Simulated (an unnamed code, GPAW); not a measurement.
# Polarisability and absorbance of two-dimensional GaSe (model structure), part 2 of 2

A sheet has no bulk dielectric constant, so the results for GaSe (model structure) are given per area. The cell was made here by substitution or stacking, whether or not such a phase is known. The cell is first relaxed with the unnamed code.

GPAW 26.7.0; DFT, PBE, plane-wave PAW (GPAW data sets), scalar-relativistic, RPA, optical limit.

So far: The structure; Relaxation.

## Step 3: Ground state

First the ground state: is it a metal or has it a gap?

This step: DFT, PBE, plane-wave PAW (GPAW data sets), scalar-relativistic, ground state (GPAW 26.7.0).

The cell differs from the one that the last finished run ended in (c 33.478 → 20.567 Å).

Contents of gs.py:

```python
from ase import Atoms
from ase.dft.bandgap import bandgap
from gpaw import GPAW, PW, FermiDirac

atoms = Atoms(['Se', 'Se', 'Ga', 'Ga'],
              cell=[[3.826552926730, 0.000000000029, 0.000000000000],
                    [1.913276463340, 3.313892043488, 0.000000000000],
                    [0.000000000000, 0.000000000000, 20.567396310000]],
              scaled_positions=[[0.000000000000, 0.000000000000, 0.616420232600],
                                [0.333333333333, 0.333333333333, 0.383579767400],
                                [0.666666666667, 0.666666666667, 0.559839746600],
                                [0.666666666667, 0.666666666667, 0.440160253400]],
              pbc=[True, True, False])
atoms.calc = GPAW(mode=PW(500), xc='PBE', kpts={'size': (7, 7, 1), 'gamma': True},
                  occupations=FermiDirac(0.05), maxiter=150, txt='gs.txt')
print('energy (eV)', atoms.get_potential_energy())
print('Fermi level (eV)', atoms.calc.get_fermi_level())
print('valence electrons', atoms.calc.get_number_of_electrons())
print('gap (eV)', bandgap(atoms.calc, output=None)[0])
print('direct gap (eV)', bandgap(atoms.calc, direct=True, output=None)[0])
atoms.calc.write('gs.gpw')
```

Started as:

```sh
OMP_NUM_THREADS=1 python gs.py
```

Numbers of over 12 decimals in the logs are rounded to 6 here.

What it wrote:

```text
__  _  _
 | _ |_)|_||  |
 |__||  | ||/\| - 26.7.0

Versions:
  Python: 3.12.14
  ASE:    3.29.0
  Numpy:  2.5.5
  Scipy:  1.18.1
  Libxc:  7.0.0

Input parameters:
  mode=PW(ecut=500.0),
  kpts=MonkhorstPack(size=(7, 7, 1), gamma=True),
  maxiter=150,
  occupations=Occupations(name='fermi-dirac', width=0.05, fixmagmom=False),
  xc=XC(name='PBE')

Diagonalizing LCAO Hamiltonian
Converting LCAO to pw mode

       Se         Ga

                  Ga

            Se

Atoms  # Å, Bohr magnetons
|   | symbol |        x |        y |         z |    initial magnetic moments |
| 0 |     Se | 0.000000 | 0.000000 | 12.678159 | ( 0.0000,  0.0000,  0.0000) |
| 1 |     Se | 1.913276 | 1.104631 |  7.889237 | ( 0.0000,  0.0000,  0.0000) |
| 2 |     Ga | 3.826553 | 2.209261 | 11.514446 | ( 0.0000,  0.0000,  0.0000) |
| 3 |     Ga | 3.826553 | 2.209261 |  9.052950 | ( 0.0000,  0.0000,  0.0000) |

Unit cell  # Å
| periodic |        x |        y |         z |   lengths |    angles |
|      yes | 3.826553 | 0.000000 |  0.000000 |  3.826553 | 90.000000 |
|      yes | 1.913276 | 3.313892 |  0.000000 |  3.826553 | 90.000000 |
|       no | 0.000000 | 0.000000 | 20.567396 | 20.567396 | 60.000000 |

Number of symmetries: 6
Symmetry operations  # r_c * U_cc + t_c -> r_c
|   | kind |            matrix            |
| 0 |  E   |  1, 0, 0,  0, 1, 0,  0, 0, 1 |
| 1 |  σ   |  1,-1, 0,  0,-1, 0,  0, 0, 1 |
| 2 |  σ   |  0, 1, 0,  1, 0, 0,  0, 0, 1 |
| 3 |  C3  |  0,-1, 0,  1,-1, 0,  0, 0, 1 |
| 4 |  C3  | -1, 1, 0, -1, 0, 0,  0, 0, 1 |
| 5 |  σ   | -1, 0, 0, -1, 1, 0,  0, 0, 1 |

BZ-sampling:
  Number of BZ points: 49
  Number of IBZ points: 8

  Monkhorst-Pack size: [7, 7, 1]
  Monkhorst-Pack shift: [0, 0, 0]

K-points  # in reciprocal-cell coordinates
|   |                                coordinates |     weight |
| 0 | (  0.00000000,   0.00000000,   0.00000000) | 0.02040816 |
| 1 | (  0.14285714,   0.14285714,   0.00000000) | 0.12244898 |
| 2 | (  0.28571429,   0.14285714,   0.00000000) | 0.12244898 |
| 3 | (  0.28571429,   0.28571429,   0.00000000) | 0.12244898 |
| 4 | (  0.42857143,  -0.28571429,   0.00000000) | 0.12244898 |
| 5 | (  0.42857143,  -0.14285714,   0.00000000) | 0.12244898 |
| 6 | (  0.42857143,   0.28571429,   0.00000000) | 0.24489796 |
| 7 | (  0.42857143,   0.42857143,   0.00000000) | 0.12244898 |

Plane wave coefficients: 6659
Cutoff: 500.0 eV

Spin-components: 1 (collinear spins)
Bands:           15
Projectors:      20
Spin-degeneracy: 2
Datatype:        complex128

Parallelization:
  kpt:    1
  domain: 1
  band:   1

Density:
  Valence electrons: 18.0
  Components: 1
  Grid points: [ 20  20 108]
  Charge: 0.0  # |e|

Potential:
  Grid points: [ 20  20 108]

species:
  Se:
    name:    Selenium
    id:
    Z:       34.0
    valence: 6
    core:    28
    charge:  0.0  # [|e|]
    compensation charges:
      type: gauss
      rc: 0.27  # [Å]
      lmax: 2
    cutoffs:
      filter: 1.77  # [Å]
      core: 2.67  # [Å]
    projectors
    | kind |    occ | energy [eV] | rcut [Å] |
    |   4s |  2.000 |     -17.277 |    0.847 |
    |   4p |  4.000 |      -6.512 |    1.005 |
    |    s |        |       9.935 |    0.847 |
    |    p |        |      20.699 |    1.005 |
    |    d |        |       0.000 |    0.847 |

    Using partial waves for Se as LCAO basis

  Ga:
    name:    Gallium
    id:
    Z:       31.0
    valence: 3
    core:    28
    charge:  0.0  # [|e|]
    compensation charges:
      type: gauss
      rc: 0.37  # [Å]
      lmax: 2
    cutoffs:
      filter: 2.06  # [Å]
      core: 4.17  # [Å]
    projectors
    | kind |    occ | energy [eV] | rcut [Å] |
    |   4s |  2.000 |      -8.945 |    1.164 |
    |   4p |  1.000 |      -2.580 |    1.164 |
    |    s |        |      18.266 |    1.164 |
    |    p |        |      24.631 |    1.164 |
    |    d |        |       0.000 |    1.164 |

    Using partial waves for Ga as LCAO basis

Reference energy: -237976.407319  # eV

eigensolver:
  PPCG
  Converge bands: occupied
  niter=2

density mixing:
  MSR1-Mixer
  Pratt-step length: 0.05
  Maximum mixing coefficient: 0.75
  Old densities: 10
  SVD Regularization: 0.005
  Good broyden scale: 1.0
  Trust region scale: 1.0
  Backstep threshold: 4.0
  History deletion threshold: 6.0
  Fourier metric: weight=20.0, sigma=0.015

occupation numbers:
  Fermi-Dirac:
    width: 0.0500  # eV

poisson solver:
  ecut: 4000.0  # eV

xc functional:
  name: PBE with 2 nearest neighbor stencil

convergence criteria:
- Maximum [total energy] change in last 3 cyles: 0.0005 eV / valence electron
- Maximum integral of absolute [dens]ity change: 0.0001 electrons / valence electron
- Maximum integral of absolute [eigenst]ate change: 4e-08 eV^2 / valence electron
maximum number of iterations: 150

SCF iterations
|iter     |      energy | eigst |  dens |
|iter:   1||  -15.315614 | -0.52 |       |
|iter:   2||  -15.291426 | -2.12 | -0.97 |
|iter:   3||  -15.226259 | -1.99 | -1.00 |
|iter:   4||  -15.189871 | -1.97 | -1.40 |
|iter:   5||  -15.161019 | -2.75 | -1.65 |
|iter:   6||  -15.161442 | -4.12 | -2.27 |
|iter:   7||  -15.161520c| -4.93 | -2.82 |
|iter:   8||  -15.161525c| -5.74 | -3.46 |
|iter:   9||  -15.161518c| -6.34 | -3.53 |
|iter:  10||  -15.161518c| -7.13 | -4.28c|
|iter:  11||  -15.161518c| -7.66c| -4.99c|

Converged in 11 steps
Energy contributions relative to reference atoms: (reference = -237976.407319)

Energy contributions:
  Kinetic:          34.439347
  Coulomb:         -31.602847
  Zero:             -0.008482
  External:          0.000000
  Xc:              -17.989536
  Entropy:          -0.000000
  Spinorbit:         0.000000
  ----------------------------
  Free energy:     -15.161518
  Extrapolated:    -15.161518

dipole moment: (-19.652216, -11.346212, -0.000153)  # |e|*Ang

Fermi level: -1.232
Eigenvalues  # (at kpt = [0.000, 0.000, 0.000])
| band index |      eig [eV] | occ [0-2] |
|          0 |       -15.342 |     2.000 |
|          1 |       -15.202 |     2.000 |
|          2 |        -8.106 |     2.000 |
|          3 |        -5.445 |     2.000 |
|          4 |        -2.830 |     2.000 |
|          5 |        -2.830 |     2.000 |
|          6 |        -2.747 |     2.000 |
|          7 |        -2.747 |     2.000 |
|          8 |        -2.213 |     2.000 |
|          9 |        -0.442 |     0.000 |
|         10 |         0.647 |     0.000 |
|         11 |         2.498 |     0.000 |
|         12 |         2.498 |     0.000 |
|         13 |         3.834 |     0.000 |
|         14 |         3.834 |     0.000 |

Gap: 1.676 eV
Transition (v -> c):
  (s=0, k=1, n=8, [0.14, 0.14, 0.00]) -> (s=0, k=0, n=9, [0.00, 0.00, 0.00])
Direct/indirect transitions are different
Direct gap: 1.771 eV
Transition at: (s=0, k=0, n=8, [0.00, 0.00, 0.00])
vacuum-level: 3.660  # V

--- standard output ---
energy (eV) -15.161518
Fermi level (eV) -1.231889
valence electrons 18.0
gap (eV) 1.675665
direct gap (eV) 1.770954
```

This step gave:

| Quantity | Value |
| --- | --- |
| energy | -15.16 eV |
| Fermi energy | -1.232 eV |
| gap on the k-mesh | 1.676 eV |
| direct gap on the mesh | 1.771 eV |
| electrons | 18 |

There is a gap, 1.68 eV on this mesh (points off the mesh can give less), so no carriers' term is needed.

## Step 4: Bands for the response

The response needs many more empty bands than the density does.

This step: DFT, PBE, plane-wave PAW (GPAW data sets), scalar-relativistic, bands at fixed density (GPAW 26.7.0).

Contents of nscf.py:

```python
from ase.dft.bandgap import bandgap
from gpaw import GPAW, FermiDirac

calc = GPAW('gs.gpw').fixed_density(kpts={'size': (24, 24, 1), 'gamma': True}, nbands=60, convergence={'bands': 54},
                                    occupations=FermiDirac(0.001), txt='nscf.txt')
print('gap (eV)', bandgap(calc, output=None)[0])
print('direct gap (eV)', bandgap(calc, direct=True, output=None)[0])
print('top band over the Fermi level (eV)', min(calc.get_eigenvalues(kpt=k)[53] for k in range(len(calc.get_ibz_k_points()))) - calc.get_fermi_level())
calc.write('full.gpw', mode='all')
```

Started as:

```sh
OMP_NUM_THREADS=1 python nscf.py
```

What it wrote:

```text
Diagonalizing LCAO Hamiltonian
Converting LCAO to pw mode
convergence criteria:
- Maximum integral of absolute [eigenst]ate change: 4e-08 eV^2 / valence electron
maximum number of iterations: 150

SCF iterations
|iter     |      energy | eigst |  dens |
|iter:   1||             | +3.76 |       |
|iter:   2||             | +2.34 |       |
|iter:   3||             | +1.32 |       |
|iter:   4||             | +0.01 |       |
|iter:   5||             | -1.08 |       |
|iter:   6||             | -1.93 |       |
|iter:   7||             | -2.71 |       |
|iter:   8||             | -3.48 |       |
|iter:   9||             | -4.21 |       |
|iter:  10||             | -4.95 |       |
|iter:  11||             | -5.64 |       |
|iter:  12||             | -6.33 |       |
|iter:  13||             | -6.91 |       |
|iter:  14||             | -7.30 |       |
|iter:  15||             | -7.71c|       |
SCF steps: 15
  __  _  _
 | _ |_)|_||  |
 |__||  | ||/\| - 26.7.0

Versions:
  Python: 3.12.14
  ASE:    3.29.0
  Numpy:  2.5.5
  Scipy:  1.18.1
  Libxc:  7.0.0

Input parameters:
  mode=PW(ecut=500.0),
  convergence={'bands': 54},
  gpts=array([ 20,  20, 108]),
  kpts=MonkhorstPack(size=(24, 24, 1), gamma=True),
  maxiter=150,
  nbands=60,
  occupations=Occupations(name='fermi-dirac', width=0.001, fixmagmom=False),
  parallel={},
  xc=XC(name='PBE')

--- standard output ---
gap (eV) 1.669482
direct gap (eV) 1.770954
top band over the Fermi level (eV) 17.770597
```

Read-outs, printed or worked out from the files:

```
gap on the k-mesh : 1.669 eV
```

## Step 5: Dielectric function, RPA

Local fields let the induced charge screen the field inside the cell, which as a rule lowers ε, most along directions where the density is uneven.

This step: DFT, PBE, plane-wave PAW (GPAW data sets), scalar-relativistic, RPA, optical limit (GPAW 26.7.0).

Contents of df.py:

```python
from gpaw.response.df import DielectricFunction

df = DielectricFunction('full.gpw', frequencies={'type': 'nonlinear', 'domega0': 0.03, 'omega2': 8},
                        ecut=50,
                        eta=0.05,
                        nbands=54,
                        truncation='2D',
                        txt='df.txt')
for direction in ['x', 'z']:
    df.get_polarizability(xc='RPA', direction=direction, filename=f'df_{direction}.csv')
```

Started as:

```sh
OMP_NUM_THREADS=1 python df.py
```

What it wrote:

```text
Using integrator: PointIntegrator
NonLinearFrequencyDescriptor(from 0.000 to 33.197 eV, 408 points)
Nonperiodic BCs:  [False False  True]
Using integrator: PointIntegrator
NonLinearFrequencyDescriptor(from 0.000 to 33.197 eV, 408 points)
Nonperiodic BCs:  [False False  True]

Calculating chi0 body with:
    Ground state adapter containing:
    Number of spins: 1
    Number of kpoints: 576
    Number of irreducible kpoints: 61
    Number of completely occupied states: 9
    Number of partially occupied states: 9

    Linear response parametrization:
    q_c: [0.0, 0.0, 0.0]
    Number of frequency points: 408
    Planewave cutoff: 50.0
    Number of bands: 54
    Number of planewaves: 215
    Broadening (eta): 0.05

Integrating chi0 body.

Symmetries of q_c:
    Direct symmetries (Uq -> q): 6
    Indirect symmetries (TUq -> q): 6
In total 12 allowed symmetries.

61 groups of equivalent kpoints. 89.409722% reduction.

Integral kind: spectral function

Calculating chi0 optical extensions with:
    Ground state adapter containing:
    Number of spins: 1
    Number of kpoints: 576
    Number of irreducible kpoints: 61
    Number of completely occupied states: 9
    Number of partially occupied states: 9

    Linear response parametrization:
    Number of frequency points: 408
    Planewave cutoff: 50.0
    Number of bands: 54
    Number of planewaves: 215
    Broadening (eta): 0.05
Integrating chi0 head and wings.

Symmetries of q_c:
    Direct symmetries (Uq -> q): 6
    Indirect symmetries (TUq -> q): 6
In total 12 allowed symmetries.

61 groups of equivalent kpoints. 89.409722% reduction.

Integral kind: spectral function wings
```

Numbers from this step:

| Item | Value |
| --- | --- |
| static polarisability along x | 4.101 Å |

Some rows of df_x.csv (energy; Re and Im without local fields; Re and Im with them):

```text
0.000000, 4.786598, -0.000000, 4.100576, 0.000000
0.460735, 4.841147, 0.012043, 4.146100, 0.010054
0.943989, 5.028492, 0.027589, 4.302661, 0.023083
1.451455, 5.427674, 0.054057, 4.637686, 0.045537
1.984998, 6.329734, 0.138504, 5.406706, 0.119938
2.546682, 7.193796, 1.833305, 6.008978, 1.691057
3.138794, 8.184678, 3.014162, 6.855942, 2.564021
3.763875, 10.791212, 7.115380, 8.689976, 5.565798
4.424758, 4.768781, 8.312314, 3.261530, 6.647535
5.124608, -1.006552, 10.447370, 1.207296, 8.373591
5.866977, -5.227286, 5.273142, -4.297426, 6.068935
6.655862, -3.044727, 3.318258, -2.540298, 3.102965
7.495775, -2.656704, 2.193230, -2.381617, 2.164849
8.391833, -1.450806, 2.167320, -1.160621, 1.599008
9.349861, -1.924590, 1.490428, -1.396854, 1.350236
10.376517, -1.669100, 1.001721, -1.257894, 1.156393
11.479449, -1.460766, 0.594679, -1.292599, 0.790861
12.667487, -1.138043, 0.397383, -1.028138, 0.494037
13.950874, -0.865366, 0.312821, -0.787676, 0.323371
15.341572, -0.701841, 0.274390, -0.598754, 0.223273
16.853625, -0.655235, 0.174216, -0.535816, 0.254941
```

The absorbance of the free sheet, E ∥ x has structure finer than the step of the table below, so its rows give means over 0.5 eV, whole bins alone (the curve runs from 0 to 17.7 eV). Peaks (eV: height): 4.02: 22.9, 5.42: 24.5, 9.68: 9.07.

Sum at mesh points, not converged in k; values under the direct gap are tails of Lorentzian lines. Absorbance of the free sheet, E ∥ x against photon energy; means over each step:

| photon energy (eV) | absorbance of the free sheet, E ∥ x (%) |
| --- | --- |
| 0.5 | 0.00385 |
| 1.0 | 0.0166 |
| 1.5 | 0.0489 |
| 2.0 | 0.234 |
| 2.5 | 2.41 |
| 3.0 | 4.42 |
| 3.5 | 7.41 |
| 4.0 | 16.4 |
| 4.5 | 14.6 |
| 5.0 | 21.8 |
| 5.5 | 23.7 |
| 6.0 | 17.1 |
| 6.5 | 10.8 |
| 7.0 | 9.61 |
| 7.5 | 8.91 |
| 8.0 | 6.40 |
| 8.5 | 7.74 |
| 9.0 | 7.11 |
| 9.5 | 7.75 |
| 10.0 | 7.64 |
| 10.5 | 6.77 |
| 11.0 | 6.43 |
| 11.5 | 5.40 |
| 12.0 | 4.43 |
| 12.5 | 3.70 |
| 13.0 | 3.17 |
| 13.5 | 3.30 |
| 14.0 | 2.77 |
| 14.5 | 2.43 |
| 15.0 | 2.26 |
| 15.5 | 2.28 |
| 16.0 | 2.88 |
| 16.5 | 2.68 |
| 17.0 | 2.53 |

The Im polarisability per area has structure finer than the step of the table below, so its rows give means over 0.5 eV, whole bins alone (the curve runs from 0 to 17.7 eV). Peaks (eV: height): E ∥ x 4.02: 11.9, 4.89: 9.95; E ∥ z 16.23: 1.72.

Sum at mesh points, not converged in k; values under the direct gap are tails of Lorentzian lines. The Im polarisability per area by photon energy; means over each step:

| photon energy (eV) | E ∥ x (Å) | E ∥ z (Å) |
| --- | --- | --- |
| 0.5 | 0.0111 | 2.3e-4 |
| 1.0 | 0.0253 | 5.3e-4 |
| 1.5 | 0.0503 | 0.00158 |
| 2.0 | 0.177 | 0.0116 |
| 2.5 | 1.54 | 0.0149 |
| 3.0 | 2.43 | 0.0312 |
| 3.5 | 3.63 | 0.0312 |
| 4.0 | 8.00 | 0.0427 |
| 4.5 | 6.03 | 0.0423 |
| 5.0 | 8.95 | 0.0335 |
| 5.5 | 9.10 | 0.0870 |
| 6.0 | 5.60 | 0.132 |
| 6.5 | 2.96 | 0.134 |
| 7.0 | 2.41 | 0.0920 |
| 7.5 | 2.06 | 0.0692 |
| 8.0 | 1.35 | 0.0691 |
| 8.5 | 1.55 | 0.0974 |
| 9.0 | 1.34 | 0.159 |
| 9.5 | 1.39 | 0.237 |
| 10.0 | 1.30 | 0.267 |
| 10.5 | 1.09 | 0.319 |
| 11.0 | 0.984 | 0.313 |
| 11.5 | 0.783 | 0.376 |
| 12.0 | 0.609 | 0.400 |
| 12.5 | 0.484 | 0.417 |
| 13.0 | 0.397 | 0.476 |
| 13.5 | 0.397 | 0.589 |
| 14.0 | 0.320 | 0.643 |
| 14.5 | 0.270 | 0.786 |
| 15.0 | 0.242 | 1.07 |
| 15.5 | 0.237 | 1.42 |
| 16.0 | 0.291 | 1.65 |
| 16.5 | 0.262 | 1.54 |
| 17.0 | 0.240 | 1.22 |

## Step 6: Results

| Property | Result |
| --- | --- |
| static polarisability along x | 4.10 Å |

What this shows: At this level (PBE, RPA) the GaSe sheet has a static in-plane polarisability of 4.10 Å and absorbs 0.9 % of green light at normal incidence. On the mesh the gap is 1.67 eV and the least direct gap 1.77 eV, so on this mesh the band edges lie at different points. Excitons and phonon-assisted transitions are missing; PBE gaps are as a rule too small, which pulls the onset down and the polarisability up. The curves end at 18 eV, about where the summed bands run out. GPAW gives the polarisability directly, with the Coulomb interaction cut off across the sheet. The sum runs over mesh points 0.08 Å⁻¹ apart with no interpolation, so peaks are partly noise of the mesh and static values carry its error.

[Machine, clock and banner lines and Python warnings are left out of the logs.]

[Logs are printed without paths, hosts, clocks, repeated set-up lines and the standing remarks that a program may print on its own settings, such as how far it seeks lower states.]

[Hosts, paths, dates, database ids (printed as entryN), source tags and the programs' standing remarks are cut or masked in the printed files.]
